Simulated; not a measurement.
## Magnetic state of hypothetical GdNiSn3 from several starts

Does hypothetical GdNiSn3 prefer parallel or opposed moments?

Main program and level: unnamed code; PBE with U = 6 eV on Gd f; plane-wave spin-polarised DFT, collinear, default PAW files, relaxation of atoms and cell.

## Step 1: The starting structure

It takes space group I4mm (No. 107, tetragonal). The conventional cell has a = 4.316 Å, b = 4.316 Å, c = 10.214 Å, α = 90.00°, β = 90.00°, γ = 90.00°. Nearest to Gd lie 12 Sn at 3.14 to 3.42 Å and 5 Ni at 3.46 to 3.49 Å. Nearest to Ni lie 5 Sn at 2.36 to 2.39 Å and 5 Gd at 3.46 to 3.49 Å. Nearest to Sn lie 1 Ni at 2.36 Å and 4 Sn at 2.76 Å and 4 Gd at 3.14 Å. Sn has 2 Ni at 2.39 Å and 6 Sn at 2.76 to 3.05 Å and 4 Gd at 3.27 to 3.42 Å nearest. invented: GdCoSi3 (I4mm) with Sn for Si, Ni for Co. Farther neighbours are not listed.

## Step 2: A first, coarse relaxation

Cell and atoms are relaxed together, until forces and stress fall under their thresholds.

File input.yaml:

```yaml
crystal:
  lattice:
    - [-2.157798, 2.157798, 5.106812]
    - [2.157798, -2.157798, 5.106812]
    - [2.157798, 2.157798, -5.106812]
  atoms:
    - { symbol: Gd, position: [0.002441, 0.002441, 0.0], spin: 7.0 }
    - { symbol: Ni, position: [0.661177, 0.661177, 0.0], spin: 1.0 }
    - { symbol: Sn, position: [0.429784, 0.429784, 0.0] }
    - { symbol: Sn, position: [0.261799, 0.761799, 0.5] }
    - { symbol: Sn, position: [0.761799, 0.261799, 0.5] }
magnetization:
  spin_polarized: true
kpoints:
  mp_grid: { grid: [8, 8, 8] }
hamiltonian:
  xc: pbe
  hubbard: { sites: [{ species: Gd, l: f, u_eff: 6.0 }] }
scf:
  occupations: { method: fermi_dirac, width: 0.1 }
  lower_state_search: "off"
relax:
  adjacent_minimum: "off"
  f_tol: 0.05
  max_steps: 40
  cell: { stress_tol: 0.5 }
```

The run is started by

```console
dft run input.yaml --threads 2 --pin off --max-ram 5120MiB --backend cpu --events-out ev --progress --plain --runs-dir out
```

Numbers of over 12 decimals in the logs are rounded to 6 here.

The program printed:

```text
Gd: projections on atomic orbitals take those of the free atom [Kr 4d10] 4f7 5s2 5p6 5d1 6s2, of charge +0.00 (hamiltonian.pseudopotentials.projection_atoms); the dataset's partial waves leave at most 2.5e-4 of an orbital's norm unspanned inside its sphere
Ni: projections on atomic orbitals take those of the free atom [Ne] 3s2 3p6 3d8 4s2, of charge +0.00 (hamiltonian.pseudopotentials.projection_atoms); the dataset's partial waves leave at most 1.6e-6 of an orbital's norm unspanned inside its sphere
Sn: projections on atomic orbitals take those of the free atom [Kr] 4d10 5s2 5p2, of charge +0.00 (hamiltonian.pseudopotentials.projection_atoms); the dataset's partial waves leave at most 5.0e-6 of an orbital's norm unspanned inside its sphere
Engine: dft, aarch64-unknown-linux-gnu
Pseudopotentials: kind: paw
Pseudopotential: Gd, paw, valence charge 18, recommended cutoff 420 eV (normal), Gd.paw
Pseudopotential: Ni, paw, valence charge 18, recommended cutoff 420 eV (normal), Ni.paw
Pseudopotential: Sn, paw, valence charge 14, recommended cutoff 420 eV (normal), Sn.paw
Functional definition: PBE
  parameter kappa = 0.804
  parameter beta = 0.066725
  exchange = pbe_x(kappa = kappa, mu = beta*pi^2/3)
  correlation = pbe_c(beta = beta)
Crystal: 5 atoms, lattice volume = 95.111 Å³
Basis set: ecut = 420 eV, 1865 PW (Γ), exchange–correlation on 80×80×80 points (8 copies of the dense FFT grid, shifted against one another)
Bands: 52, of which v1, the nominal top of the filled ones, is band 39 counted from 1 (38 counted from 0)
Symmetry: 8 space group operations
Space group: I4mm (ITA 107), of the structure as read, at distance tolerance 4.6e-5 Å
Magnetic group: BNS 107.227 (UNI 887), of the structure as read, at distance tolerance 4.6e-5 Å
k-points: 59 of 512 (time reversal used)
Non-local potential: Gd, projectors of the file, l = 0: 3, l = 1: 2, l = 2: 2, l = 3: 3
Non-local potential: Ni, projectors of the file, l = 0: 3, l = 1: 2, l = 2: 3, l = 3: 1
Non-local potential: Sn, projectors of the file, l = 0: 2, l = 1: 2, l = 2: 2, l = 3: 2
PAW form: soft (Blöchl's): semilocal exchange-correlation on the pseudo side does not see the compensation charge
PAW one-centre angular grid: Gd, 590 points (default); XC on 64 Gauss nodes
PAW one-centre angular grid: Ni, 590 points (default); XC on 64 Gauss nodes
PAW one-centre angular grid: Sn, 590 points (default); XC on 64 Gauss nodes
Initial density: superposition of atomic densities (chi_scale 0.1, normalization cell, long waves kept (reshape's long-wave potential 0.00 eV rms))
Starting moments: Σ|m| = 8 μB on 2 of 5 sites
Initial wavefunctions: pseudopotential atomic-orbital guess
Functional: x = pbe(κ = 0.804, μ = 0.219515), c = pbe(β = 0.066725)
SCF iter   1: F=—  HF=-33242.214215 eV  |F-HF|=—  |Δ(HF+E_count)|=         —  Δρ=1.80e-1 (↑1.48e-1 ↓1.80e-1)  dr2=5.24e0  dr2_m=2.29e1  M=7.754 μB ∫|m|=8.044 μB  β_m=0.30  ethr=3.10e-3  ⟨swp⟩=8.0  Hψ=26030  notcnv=0
preconditioner: auto → Kerker (q_TF=auto, 2.640 Å⁻¹)  [metal: Δε(μ)=0.005 eV  Ē_g=16.138 eV  σ=0.100 eV  W_gap=0.01  n_scr=32 (ndim 8)  ℏωp=31.4 eV  f_vac=0.000  D(μ)=2.15/eV (n_scr^D=10)]
spin=Collinear: Kerker preconditioning applied to the charge; magnetization (m = ρ↑ − ρ↓) channel mixes plain (no charge-response kernel on spin).
SCF iter   2: F=—  HF=-33243.146211 eV  |F-HF|=—  |Δ(HF+E_count)|=   9.32e-1  Δρ=1.22e-1 (↑1.12e-1 ↓1.22e-1)  dr2=1.91e0  dr2_m=1.17e1  M=7.658 μB ∫|m|=7.957 μB  β_m=0.30  ethr=3.10e-3  ⟨swp⟩=2.5  Hψ=10048  notcnv=0  defer=132
SCF iter   3: F=—  HF=-33243.683716 eV  |F-HF|=—  |Δ(HF+E_count)|=   5.38e-1  Δρ=9.22e-2 (↑7.75e-2 ↓9.22e-2)  dr2=1.59e0  dr2_m=6.11e0  M=7.530 μB ∫|m|=7.809 μB  β_m=0.30  ethr=2.45e-3  ⟨swp⟩=2.0  Hψ=8725  notcnv=0  defer=131
[...]
relax step   4: F+E_penalty+E_count = -33246.14946776 eV  Δ(F+E_penalty+E_count) = -5.251e-2 eV  max|allowed force component| = 2.970e-1 eV/Å  Δτ_max = 0.0294 Å  P = +0.086 GPa  Ω = 118.928 Å³  energy of the carried Pulay correction = -1.213e-2 eV  (9 SCF iters, dr2 threshold 5.00e-7 eV, accepted)
[...]
relax step   6: F+E_penalty+E_count = -33246.18251117 eV  Δ(F+E_penalty+E_count) = -1.794e-2 eV  max|allowed force component| = 6.263e-2 eV/Å  Δτ_max = 0.0822 Å  P = -0.600 GPa  Ω = 120.388 Å³  energy of the carried Pulay correction = -1.279e-2 eV  (10 SCF iters, dr2 threshold 5.00e-7 eV, accepted)
[...]
relax step   8: F+E_penalty+E_count = -33246.21571420 eV  Δ(F+E_penalty+E_count) = -3.061e-2 eV  max|allowed force component| = 2.910e-2 eV/Å  Δτ_max = 0.0000 Å  P = +0.258 GPa  Ω = 119.841 Å³  stress off target by 3.25e-1 GPa  SCF on the basis re-selected at this cell (its energy is not comparable with the rows above)  (9 SCF iters)
basis re-selected at this cell: Δ(F+E_penalty+E_count) = -3.061e-2 eV, ΔP = +0.413 GPa vs the last step (what re-selecting the basis moved, of the pressure what is left beyond the Pulay correction that the steps carried, after the strain that the cell walked since its last selection, with what the two solves' SCF thresholds leave and, on support functions, any second-order correction that the steps lacked; it is no measure of the basis error at this ecutwfc). The dense FFT grid was sized anew with the basis: this SCF ran on 45×45×45 points, the steps before it on 40×40×40, so part of this shift can come from that change (see relax.cell in the input reference). [rest of the remark cut]
SCF converged after 9 iterations
Magnetization: 7.2364 μB (42.6182 up, 35.3818 down)
Absolute magnetization: 7.4353 μB (∫|ρ↑−ρ↓|, with the PAW one-centre terms)
Spin contamination: 0.0712 ħ² per cell (⟨S²⟩ above its minimum at these occupations)
Per-site moments (μB) at R_I (Å): [(7.168337, 1.359369), (-0.00498261, 1.017941), (-0.00591699, 1.017941), (-0.00822655, 1.040189), (-0.00822655, 1.040189)]
Free energy (F): -33246.215714 eV
Harris-Foulkes:  -33246.215714 eV  (|F-HF|=1.09e-9)
Internal energy: -33246.139169 eV  (E = F + TS)
E sigma→0 (E₀):  -33246.177442 eV
Entropy (-TS):   -0.076545 eV (-15.309 meV/atom)
Fermi energy:    12.827700 eV
--- Per-component energies (eV) ---
  E_band       = -617.278731
  E_kinetic    = 1250.428994
  E_local      = -9379.163744  (includes V_loc(G=0)·N_el)
  E_nonlocal   = 829.257382
  E_hartree    = 4530.628372
  E_xc         = -1466.484182
  E_vxc        = -651.814495  (∫ρ·V_xc dr)
  E_hubbard    = 0.076101  (on-site DFT+U / exact-exchange correction)
  E_vhub       = -20.910183  (the Hubbard potential's part of the band-sum identity)
  E_paw        = -20494.277272  (= ΣΔE_a)
  E_vpaw       = -1706.331720  (= ΣTr[D̂ρ^β])
  E_aug_tail   = 0.000485  (compensation charges beyond the density's cutoff)
  E_ewald      = -8516.605307
  E_smearing   = -0.076545  (= −TS)
  E_closure    = 0.000000  (closes the sum)
  Σ components = -33246.215714   (vs F -33246.215714, Δ=0.00e0)
--- Forces (eV/Å), atoms counted from 1 ---
  atom   1  Gd    -0.00000000     0.00000000    -0.01148773
  atom   2  Ni    -0.00000000     0.00000000    -0.00595508
  atom   3  Sn    -0.00000000    -0.00000000     0.02910190
  atom   4  Sn    -0.00000000    -0.00000000    -0.00582765
  atom   5  Sn     0.00000000     0.00000000    -0.00582765
  max |Σ_I F_I| component: 3.80e-6 eV/Å
--- Stress (GPa, compression-positive) ---
        0.324734       0.000000      -0.000000
        0.000000       0.324734       0.000000
       -0.000000      -0.000000       0.123212
  P = ⅓ Tr σ = 0.2576 GPa (2.576 kbar)
Occupation matrices written to <dir>
--- Relaxed structure (7 steps of the walk, 7 accepted, 1 SCFs on fresh bases) ---
  F+E_penalty+E_count = -33246.21571420 eV   max|allowed force component| = 2.910e-2 eV/Å   (the final SCF, on the basis selected at the relaxed cell)
  cell:  # Å, volume = 119.8407 Å³
    - [-2.377102, 2.377102, 5.302110]
    - [2.377102, -2.377102, 5.302110]
    - [2.377102, 2.377102, -5.302110]
  atoms:
    - { symbol: Gd, position: [-0.013188, -0.013188, 0] }
    - { symbol: Ni, position: [0.676045, 0.676045, 0] }
    - { symbol: Sn, position: [0.443332, 0.443332, 0] }
    - { symbol: Sn, position: [0.255405, 0.755405, 0.5] }
    - { symbol: Sn, position: [0.755405, 0.255405, 0.5] }
```

Run time: 4.8 min. Hardware: 2 threads of Arm Neoverse V2, shared host; peak memory 1 GiB; 9.5 min of CPU time.

Step by step:

```
step  energy less that of the first step (eV)  largest force component (eV/Å)  pressure (GPa)  volume (Å³)
   1                                   0.0000                          2.2417           27.71        95.11
   2                                  -1.5808                          0.3338            8.30       108.80
   3                                  -1.8067                          0.3725            2.77       115.14
   4                                  -1.8592                          0.2970            0.09       118.93
   5                                  -1.8743                          0.2476           -0.53       119.93
   6                                  -1.8923                          0.0626           -0.60       120.39
   7                                  -1.8949                          0.0255           -0.16       119.84
  8*                                  -1.9255                          0.0291            0.26       119.84
```

Relaxation steps marked * repeat the geometry before them on a plane-wave basis chosen anew for their cell, so energy and pressure can jump there.

The run keeps the 8 symmetry operations that it works with, so distortions that break them were not tested.

```
conventional cell, symmetrised  before   after   change
                         a (Å)   4.316   4.754  +10.2 %
                         b (Å)   4.316   4.754  +10.2 %
                         c (Å)  10.214  10.604   +3.8 %
              volume (Å³/atom)   19.02   23.97  +26.0 %
```

The atoms that moved most (Å, as changes of fractional coordinates times the final cell):

```
atom     dx     dy      dz  length
 Gd1  0.000  0.000  -0.166   0.166
 Ni2  0.000  0.000   0.158   0.158
 Sn3  0.000  0.000   0.144   0.144
 Sn4  0.000  0.000  -0.068   0.068
 Sn5  0.000  0.000  -0.068   0.068
```

The relaxed structure:

```xyz
5
Lattice="-2.3771 2.3771 5.3021 2.3771 -2.3771 5.3021 2.3771 2.3771 -5.3021" Properties=species:S:1:pos:R:3 pbc="T T T"
Gd    0.0000    0.0000   -0.1398
Ni    0.0000    0.0000    7.1689
Sn    0.0000    0.0000    4.7012
Sn    2.3771    0.0000    2.7084
Sn    0.0000    2.3771    2.7084
```

The relaxation ends with a largest force component of 0.029 eV/Å and a pressure of 0.26 GPa.

## Step 3: Relaxation

This relaxation starts from the cell in which the run before ended, with a plane-wave basis chosen for that cell.

input.yaml, the sections that differ from step 2:

```yaml
crystal:
  lattice:
    - [-2.37710228, 2.37710228, 5.30211021]
    - [2.37710228, -2.37710228, 5.30211021]
    - [2.37710228, 2.37710228, -5.30211021]
  atoms:
    - { symbol: Gd, position: [0.98681195, 0.98681195, 0.0], spin: 7.0 }
    - { symbol: Ni, position: [0.67604508, 0.67604508, 0.0], spin: 1.0 }
    - { symbol: Sn, position: [0.4433324, 0.4433324, 0.0] }
    - { symbol: Sn, position: [0.25540529, 0.75540529, 0.5] }
    - { symbol: Sn, position: [0.75540529, 0.25540529, 0.5] }
kpoints:
  mp_grid: { grid: [10, 10, 10] }
relax:
  adjacent_minimum: "off"
  f_tol: 0.01
  max_steps: 60
  cell: {}
# magnetization, hamiltonian, scf: as in step 2
```

The program printed:

```text
[...]
Crystal: 5 atoms, lattice volume = 119.841 Å³
Basis set: ecut = 420 eV, 2393 PW (Γ), exchange–correlation on 90×90×90 points (8 copies of the dense FFT grid, shifted against one another)
Bands: 52, of which v1, the nominal top of the filled ones, is band 39 counted from 1 (38 counted from 0)
Symmetry: 8 space group operations
[...]
k-points: 102 of 1000 (time reversal used)
[...]
Starting moments: Σ|m| = 8 μB on 2 of 5 sites
[...]
SCF iter   1: F=—  HF=-33244.042148 eV  |F-HF|=—  |Δ(HF+E_count)|=         —  Δρ=1.62e-1 (↑1.33e-1 ↓1.62e-1)  dr2=6.02e0  dr2_m=2.31e1  M=7.777 μB ∫|m|=8.096 μB  β_m=0.30  ethr=3.10e-3  ⟨swp⟩=7.6  Hψ=42793  notcnv=0
[...]
SCF iter  16: F=-33246.217913 eV  HF=-33246.217913 eV  |F-HF|=2.88e-8  |Δ(HF+E_count)|=   2.99e-7  Δρ=5.08e-6 (↑5.08e-6 ↓2.12e-6)  dr2=6.60e-8  dr2_m=5.18e-9  M=7.237 μB ∫|m|=7.434 μB  ethr=1.28e-10  ⟨swp⟩=3.6  Hψ=42703  notcnv=0
SCF 1 converged in 16 iterations: F = -33246.217913 eV  dr2 = 6.60e-8
[...]
relax step   1: F+E_penalty+E_count = -33246.21791321 eV  Δ(F+E_penalty+E_count) = +0.000e0 eV  max|allowed force component| = 3.621e-2 eV/Å  Δτ_max = 0.0000 Å  P = +0.230 GPa  Ω = 119.841 Å³  (16 SCF iters, dr2 threshold 1.00e-7 eV, accepted)
[...]
relax step   2: F+E_penalty+E_count = -33246.21722496 eV  Δ(F+E_penalty+E_count) = +6.882e-4 eV  max|allowed force component| = 9.117e-2 eV/Å  Δτ_max = 0.0158 Å  P = -0.248 GPa  Ω = 120.772 Å³  energy of the carried Pulay correction = -2.891e-4 eV  (8 SCF iters, dr2 threshold 1.79e-7 eV, rejected (line search))
[...]
relax step   4: F+E_penalty+E_count = -33246.21836140 eV  Δ(F+E_penalty+E_count) = -4.161e-5 eV  max|allowed force component| = 1.297e-2 eV/Å  Δτ_max = 0.0024 Å  P = -0.006 GPa  Ω = 120.319 Å³  energy of the carried Pulay correction = -1.487e-4 eV  (8 SCF iters, dr2 threshold 1.80e-8 eV, accepted)
[...]
relax step   6: F+E_penalty+E_count = -33246.21854475 eV  Δ(F+E_penalty+E_count) = -1.575e-4 eV  max|allowed force component| = 2.124e-3 eV/Å  Δτ_max = 0.0000 Å  P = -0.006 GPa  Ω = 120.349 Å³  stress off target by 1.11e-2 GPa  SCF on the basis re-selected at this cell (its energy is not comparable with the rows above)  (7 SCF iters)
[...]
SCF converged after 7 iterations
Magnetization: 7.2393 μB (42.6196 up, 35.3804 down)
Absolute magnetization: 7.4414 μB (∫|ρ↑−ρ↓|, with the PAW one-centre terms)
[...]
Per-site moments (μB) at R_I (Å): [(7.167672, 1.352469), (-0.0043602, 1.018980), (-0.00568419, 1.018980), (-0.00862556, 1.040612), (-0.00862556, 1.040612)]
Free energy (F): -33246.218545 eV
[...]
Internal energy: -33246.143697 eV  (E = F + TS)
E sigma→0 (E₀):  -33246.181121 eV
Entropy (-TS):   -0.074847 eV (-14.969 meV/atom)
Fermi energy:    12.762852 eV
[...]
--- Forces (eV/Å), atoms counted from 1 ---
  atom   1  Gd     0.00000000    -0.00000000    -0.00107783
  atom   2  Ni     0.00000000     0.00000000    -0.00088282
  atom   3  Sn     0.00000000    -0.00000000     0.00212319
  atom   4  Sn     0.00000000     0.00000000    -0.00008219
  atom   5  Sn    -0.00000000    -0.00000000    -0.00008219
  max |Σ_I F_I| component: 1.85e-6 eV/Å
--- Stress (GPa, compression-positive) ---
       -0.002919       0.000000       0.000000
        0.000000      -0.002919       0.000000
        0.000000      -0.000000      -0.011089
  P = ⅓ Tr σ = -0.0056 GPa (-0.056 kbar)
Occupation matrices written to <dir>
--- Relaxed structure (5 steps of the walk, 4 accepted, 1 SCFs on fresh bases) ---
[...]
cell:  # Å, volume = 120.3486 Å³
    - [-2.381285, 2.381285, 5.305887]
    - [2.381285, -2.381285, 5.305887]
    - [2.381285, 2.381285, -5.305887]
  atoms:
    - { symbol: Gd, position: [0.985743, 0.985743, 0] }
    - { symbol: Ni, position: [0.676773, 0.676773, 0] }
    - { symbol: Sn, position: [0.443989, 0.443989, 0] }
    - { symbol: Sn, position: [0.255248, 0.755248, 0.500000] }
    - { symbol: Sn, position: [0.755248, 0.255248, 0.500000] }
```

Elapsed: 6.3 min, on 2 threads; peak memory 1.3 GiB; 12 min of CPU time.

Relaxation path:

```
step  energy less that of the first step (eV)  largest force component (eV/Å)  pressure (GPa)  volume (Å³)
   1                                   0.0000                          0.0362            0.23       119.84
   2                                   0.0007                          0.0912           -0.25       120.77
   3                                  -0.0004                          0.0170            0.01       120.28
   4                                  -0.0004                          0.0130           -0.01       120.32
   5                                  -0.0005                          0.0021           -0.01       120.35
  6*                                  -0.0006                          0.0021           -0.01       120.35
```

Relaxation steps marked * repeat the geometry before them on a plane-wave basis chosen anew for their cell, so energy and pressure can jump there. Relaxation step 2 was tried and not accepted.

Forces are held to the 8 operations that the run works with; a distortion that breaks them can't arise in this run.

```
conventional cell, symmetrised  before   after  change
                         a (Å)   4.754   4.763  +0.2 %
                         b (Å)   4.754   4.763  +0.2 %
                         c (Å)  10.604  10.612  +0.1 %
              volume (Å³/atom)   23.97   24.07  +0.4 %
```

The atoms that moved most (Å, as changes of fractional coordinates times the final cell):

```
atom     dx     dy      dz  length
 Gd1  0.000  0.000  -0.011   0.011
 Ni2  0.000  0.000   0.008   0.008
 Sn3  0.000  0.000   0.007   0.007
```

Final coordinates:

```xyz
5
Lattice="-2.3813 2.3813 5.3059 2.3813 -2.3813 5.3059 2.3813 2.3813 -5.3059" Properties=species:S:1:pos:R:3 pbc="T T T"
Gd    0.0000    0.0000   10.4605
Ni    0.0000    0.0000    7.1818
Sn    0.0000    0.0000    4.7115
Sn    2.3813    0.0000    2.7086
Sn    0.0000    2.3813    2.7086
```

(Continued in part 2 of 2.)

[Logs and program files are shortened in this print: banners, set-up blocks, solver, clock and traceback lines can be left out without a mark of their own.]

[Logs are printed without paths, hosts, clocks, repeated set-up lines and the standing remarks that a program may print on its own settings, such as how far it seeks lower states.]

[Hosts, paths, dates, database ids (printed as entryN), source tags and the programs' standing remarks are cut or masked in the printed files.]

[Where a cell is said to come from a database of computed structures, the database is the Materials Project.]
